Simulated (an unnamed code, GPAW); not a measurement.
## Optical response of a layer of SnSeS (model structure)

Aim: how much light one layer of SnSeS (model structure) absorbs, and at which energies. The structure is a model built here, which may or may not match a known phase. The cell is first relaxed with the unnamed code.

Calculated with GPAW 26.7.0; DFT, RPBE, plane-wave PAW (GPAW data sets), scalar-relativistic, RPA, optical limit.

Report form: the programs' logs are mostly left out.

### Step 1. The starting structure

The cell holds 3 atoms: 1 Sn, 1 Se and 1 S. Cell: a = 3.675 Å, b = 3.675 Å, c = 29.694 Å, α = 90.0°, β = 90.0°, γ = 120.0°. The Se of the upper face replaced by S in a single layer of SnSe2. Vacuum lies along c. The height across the vacuum is the one that the program set for its solve, not the one typed.

### Step 2. Relaxation

The structure was built or cut out here, so it is relaxed before any spectrum is computed.

This step: DFT, RPBE, plane-wave PAW, default files, scalar-relativistic, relaxation (unnamed code).

Input file input.yaml:

```yaml
crystal:
  lattice:
    - [3.67525198, 0.0, 0.0]
    - [-1.83762599, 3.18286158, 0.0]
    - [0.0, 0.0, 19.055728]
  atoms:
    - { symbol: Sn, position: [0.0, 0.0, 0.5] }
    - { symbol: Se, position: [0.3333333333, 0.6666666667, 0.42267724] }
    - { symbol: S, position: [0.6666666667, 0.3333333333, 0.57732276] }
  periodic: [true, true, false]
kpoints:
  mp_grid: { grid: [7, 7, 1] }
scf:
  occupations: { method: fermi_dirac, width: 0.05 }
hamiltonian:
  xc: rpbe
output:
  forces: true
  stress: true
  write_density: true
  write_potential: true
  elf: true
  volumetric_format: npy
relax:
  f_tol: 0.02
  max_steps: 50
  cell: {}
```

Started as:

```bash
dft run input.yaml --threads 1 --pin off --max-ram 4096MiB --backend cpu --events-out ev --progress --plain --runs-dir out
```

The job ended after 70 s (1 thread of Intel Xeon Platinum 8375C at 2.90GHz (Ice Lake), shared host; peak memory 0.58 GiB).

With the open boundary the program solves in a cell lengthened to 29.7 Å along the normal; volumes below are of that cell.

Relaxation path:

| step | energy less that of the first step (eV) | largest force component (eV/Å) | volume (Å³) |
| --- | --- | --- | --- |
| 1 | 0.0000 | 2.1714 | 347.35 |
| 2 | -0.2046 | 1.0435 | 355.51 |
| 3 | -0.3080 | 0.3127 | 376.09 |
| 4 | -0.3043 | 0.3664 | 376.47 |
| 5 | -0.3114 | 0.0056 | 376.72 |
| 6* | -0.3130 | 0.0065 | 376.72 |

Relaxation steps marked * repeat the geometry before them on a plane-wave basis chosen anew for their cell, so energy and pressure can jump there. Relaxation step 4 was tried and not accepted.

Forces are held to the 6 operations that the run works with; a distortion that breaks them can't arise in this run.

| cell as run | before | after | change |
| --- | --- | --- | --- |
| a (Å) | 3.675 | 3.827 | +4.1 % |
| b (Å) | 3.675 | 3.827 | +4.1 % |

The atoms that moved most (Å, along periodic axes as changes of fractional coordinates times the final cell, across vacuum about the mean position):

| atom | dx | dy | dz | length |
| --- | --- | --- | --- | --- |
| Se2 | 0.000 | 0.000 | -0.091 | 0.091 |
| Sn1 | 0.000 | 0.000 | 0.053 | 0.053 |
| S3 | 0.000 | 0.000 | 0.039 | 0.039 |

The relaxed structure:

```xyz
3
Lattice="3.8275 0.0000 0.0000 -1.9137 3.3147 0.0000 0.0000 0.0000 29.6938" Properties=species:S:1:pos:R:3
Sn    0.0000    0.0000    9.5805
Se    0.0000    2.2098    7.9631
S     1.9137    1.1049   11.0400
```

The relaxation ends with a largest force component of 0.0065 eV/Å.

### Step 3. Ground state

First the ground state: is it a metal or has it a gap?

This step: DFT, RPBE, plane-wave PAW (GPAW data sets), scalar-relativistic, ground state (GPAW 26.7.0).

The cell differs from the one that the last finished run ended in (c 29.694 → 19.056 Å).

Input file gs.py:

```python
from ase import Atoms
from ase.dft.bandgap import bandgap
from gpaw import GPAW, PW, FermiDirac

atoms = Atoms(['Sn', 'Se', 'S'],
              cell=[[3.827471736887, 0.000000000029, 0.000000000000],
                    [-1.913735868468, 3.314687756397, 0.000000000000],
                    [0.000000000000, 0.000000000000, 19.055728000000]],
              scaled_positions=[[0.000000000000, 1.000000000000, 0.504143194300],
                                [0.333333333333, 0.666666666667, 0.419266005100],
                                [0.666666666667, 0.333333333333, 0.580733994900]],
              pbc=[True, True, False])
atoms.calc = GPAW(mode=PW(500), xc='RPBE', kpts={'size': (7, 7, 1), 'gamma': True},
                  occupations=FermiDirac(0.05), maxiter=150, txt='gs.txt')
print('energy (eV)', atoms.get_potential_energy())
print('Fermi level (eV)', atoms.calc.get_fermi_level())
print('valence electrons', atoms.calc.get_number_of_electrons())
print('gap (eV)', bandgap(atoms.calc, output=None)[0])
print('direct gap (eV)', bandgap(atoms.calc, direct=True, output=None)[0])
atoms.calc.write('gs.gpw')
```

Started as:

```bash
OMP_NUM_THREADS=1 python gs.py
```

Read-outs, printed or worked out from the files:

```
energy                 : -11.80 eV
Fermi energy           : -2.313 eV
gap on the k-mesh      : 1.144 eV
direct gap on the mesh : 1.479 eV
electrons              : 26
```

There is a gap, 1.14 eV on this mesh (points off the mesh can give less), so no carriers' term is needed.

### Step 4. Bands for the response

The response needs many more empty bands than the density does.

This step: DFT, RPBE, plane-wave PAW (GPAW data sets), scalar-relativistic, bands at fixed density (GPAW 26.7.0).

Input file nscf.py:

```python
from ase.dft.bandgap import bandgap
from gpaw import GPAW, FermiDirac

calc = GPAW('gs.gpw').fixed_density(kpts={'size': (18, 18, 1), 'gamma': True}, nbands=58, convergence={'bands': 52},
                                    occupations=FermiDirac(0.001), txt='nscf.txt')
print('gap (eV)', bandgap(calc, output=None)[0])
print('direct gap (eV)', bandgap(calc, direct=True, output=None)[0])
print('top band over the Fermi level (eV)', min(calc.get_eigenvalues(kpt=k)[51] for k in range(len(calc.get_ibz_k_points()))) - calc.get_fermi_level())
calc.write('full.gpw', mode='all')
```

Started as:

```bash
OMP_NUM_THREADS=1 python nscf.py
```

This step gave:

```
gap on the k-mesh      : 1.052 eV
direct gap on the mesh : 1.408 eV
```

### Step 5. Dielectric function, RPA

Local fields let the induced charge screen the field inside the cell, which as a rule lowers ε, most along directions where the density is uneven.

This step: DFT, RPBE, plane-wave PAW (GPAW data sets), scalar-relativistic, RPA, optical limit (GPAW 26.7.0).

Input file df.py:

```python
from gpaw.response.df import DielectricFunction

df = DielectricFunction('full.gpw', frequencies={'type': 'nonlinear', 'domega0': 0.03, 'omega2': 8},
                        ecut=50,
                        eta=0.1,
                        nbands=52,
                        truncation='2D',
                        txt='df.txt')
for direction in ['x', 'z']:
    df.get_polarizability(xc='RPA', direction=direction, filename=f'df_{direction}.csv')
```

Started as:

```bash
OMP_NUM_THREADS=1 python df.py
```

This step gave:

```
static polarisability along x : 3.792 Å
strongest absorbance peak     : 4.899 eV
peak absorbance               : 17.54 %
```

The absorbance of the free sheet, E ∥ x has structure finer than the step of the table below, so its rows give means over 0.5 eV, whole bins alone (the curve runs from 0 to 18.0 eV). Peaks (eV: height): 3.68: 14.8, 4.89: 17.5, 6.66: 16.0, 8.96: 9.07.

Values under the direct gap are tails of Lorentzian lines. Absorbance of the free sheet, E ∥ x against photon energy; means over each step:

| photon energy (eV) | absorbance of the free sheet, E ∥ x (%) |
| --- | --- |
| 0.5 | 0.0119 |
| 1.0 | 0.0704 |
| 1.5 | 0.677 |
| 2.0 | 1.80 |
| 2.5 | 2.96 |
| 3.0 | 4.41 |
| 3.5 | 11.2 |
| 4.0 | 11.2 |
| 4.5 | 13.2 |
| 5.0 | 14.8 |
| 5.5 | 12.0 |
| 6.0 | 11.8 |
| 6.5 | 14.4 |
| 7.0 | 10.00 |
| 7.5 | 5.99 |
| 8.0 | 4.57 |
| 8.5 | 7.01 |
| 9.0 | 8.77 |
| 9.5 | 6.75 |
| 10.0 | 6.11 |
| 10.5 | 4.74 |
| 11.0 | 4.52 |
| 11.5 | 4.55 |
| 12.0 | 4.17 |
| 12.5 | 4.03 |
| 13.0 | 3.45 |
| 13.5 | 3.36 |
| 14.0 | 3.58 |
| 14.5 | 3.42 |
| 15.0 | 3.37 |
| 15.5 | 3.10 |
| 16.0 | 2.69 |
| 16.5 | 2.23 |
| 17.0 | 1.98 |
| 17.5 | 2.03 |

The Im polarisability per area has structure finer than the step of the table below, so its rows give means over 0.5 eV, whole bins alone (the curve runs from 0 to 18.0 eV). Peaks (eV: height): E ∥ x 3.68: 7.47, 4.89: 6.90, 6.66: 4.54, 8.70: 1.79.

Values under the direct gap are tails of Lorentzian lines. Im polarisability per area against photon energy; means over each step:

| photon energy (eV) | E ∥ x (Å) | E ∥ z (Å) |
| --- | --- | --- |
| 0.5 | 0.0341 | 2.0e-4 |
| 1.0 | 0.105 | 4.2e-4 |
| 1.5 | 0.683 | 6.9e-4 |
| 2.0 | 1.43 | 0.00114 |
| 2.5 | 1.91 | 0.00350 |
| 3.0 | 2.42 | 0.0106 |
| 3.5 | 5.68 | 0.00939 |
| 4.0 | 4.99 | 0.0102 |
| 4.5 | 5.35 | 0.00746 |
| 5.0 | 5.57 | 0.0192 |
| 5.5 | 3.91 | 0.0333 |
| 6.0 | 3.50 | 0.0300 |
| 6.5 | 4.08 | 0.0341 |
| 7.0 | 2.53 | 0.0557 |
| 7.5 | 1.35 | 0.0862 |
| 8.0 | 0.943 | 0.117 |
| 8.5 | 1.39 | 0.142 |
| 9.0 | 1.68 | 0.164 |
| 9.5 | 1.20 | 0.179 |
| 10.0 | 1.03 | 0.118 |
| 10.5 | 0.746 | 0.128 |
| 11.0 | 0.676 | 0.129 |
| 11.5 | 0.651 | 0.138 |
| 12.0 | 0.570 | 0.174 |
| 12.5 | 0.529 | 0.192 |
| 13.0 | 0.433 | 0.217 |
| 13.5 | 0.405 | 0.320 |
| 14.0 | 0.417 | 0.391 |
| 14.5 | 0.384 | 0.346 |
| 15.0 | 0.366 | 0.388 |
| 15.5 | 0.325 | 0.474 |
| 16.0 | 0.272 | 0.570 |
| 16.5 | 0.217 | 0.744 |
| 17.0 | 0.187 | 0.948 |
| 17.5 | 0.186 | 1.09 |

Re polarisability per area against photon energy:

| photon energy (eV) | E ∥ x (Å) | E ∥ z (Å) |
| --- | --- | --- |
| 0.0 | 3.79 | 0.383 |
| 0.5 | 3.87 | 0.383 |
| 1.0 | 4.16 | 0.385 |
| 1.5 | 4.84 | 0.388 |
| 2.0 | 4.66 | 0.392 |
| 2.5 | 4.86 | 0.399 |
| 3.0 | 4.67 | 0.404 |
| 3.5 | 6.01 | 0.404 |
| 4.0 | 2.19 | 0.410 |
| 4.5 | 2.25 | 0.422 |
| 5.0 | -1.45 | 0.445 |
| 5.5 | -0.624 | 0.446 |
| 6.0 | -0.198 | 0.446 |
| 6.5 | -0.842 | 0.470 |
| 7.0 | -2.53 | 0.495 |
| 7.5 | -1.97 | 0.512 |
| 8.0 | -1.15 | 0.521 |
| 8.5 | -0.344 | 0.489 |
| 9.0 | -1.02 | 0.487 |
| 9.5 | -1.17 | 0.419 |
| 10.0 | -1.27 | 0.459 |
| 10.5 | -0.957 | 0.479 |
| 11.0 | -0.825 | 0.508 |
| 11.5 | -0.794 | 0.548 |
| 12.0 | -0.821 | 0.599 |
| 12.5 | -0.735 | 0.587 |
| 13.0 | -0.711 | 0.660 |
| 13.5 | -0.568 | 0.707 |
| 14.0 | -0.555 | 0.619 |
| 14.5 | -0.564 | 0.615 |
| 15.0 | -0.557 | 0.726 |
| 15.5 | -0.545 | 0.722 |
| 16.0 | -0.533 | 0.831 |
| 16.5 | -0.484 | 0.813 |
| 17.0 | -0.428 | 0.777 |
| 17.5 | -0.350 | 0.590 |
| 18.0 | -0.347 | 0.417 |

### Step 6. Results

| Quantity | Value |
| --- | --- |
| static polarisability along x | 3.79 Å |
| strongest absorbance peak | 4.90 eV |
| peak absorbance | 17.5 % |

**Reading.** At this level (RPBE, RPA) the SnSeS sheet has a static in-plane polarisability of 3.79 Å and absorbs 1.9 % of green light at normal incidence. In the base run the highest peak of the absorbance is 17.5 % of normally incident light, at 4.90 eV (E ∥ x, up to 18 eV). On the mesh the gap is 1.05 eV and the least direct gap 1.41 eV, so on this mesh the band edges lie at different points. Excitons and phonon-assisted transitions are missing; RPBE gaps are as a rule too small, which pulls the onset down and the polarisability up. Spin-orbit coupling is left out although heavy atoms are present. The sum runs over mesh points, so small or evenly spaced maxima can still be ripples of the mesh. The curves end at 18 eV, about where the summed bands run out. GPAW gives the polarisability directly, with the Coulomb interaction cut off across the sheet.

[Machine, clock and banner lines and Python warnings are left out of the logs.]

[Logs are printed without paths, hosts, clocks, repeated set-up lines and the standing remarks that a program may print on its own settings, such as how far it seeks lower states.]

[Hosts, paths, dates, database ids (printed as entryN), source tags and the programs' standing remarks are cut or masked in the printed files.]
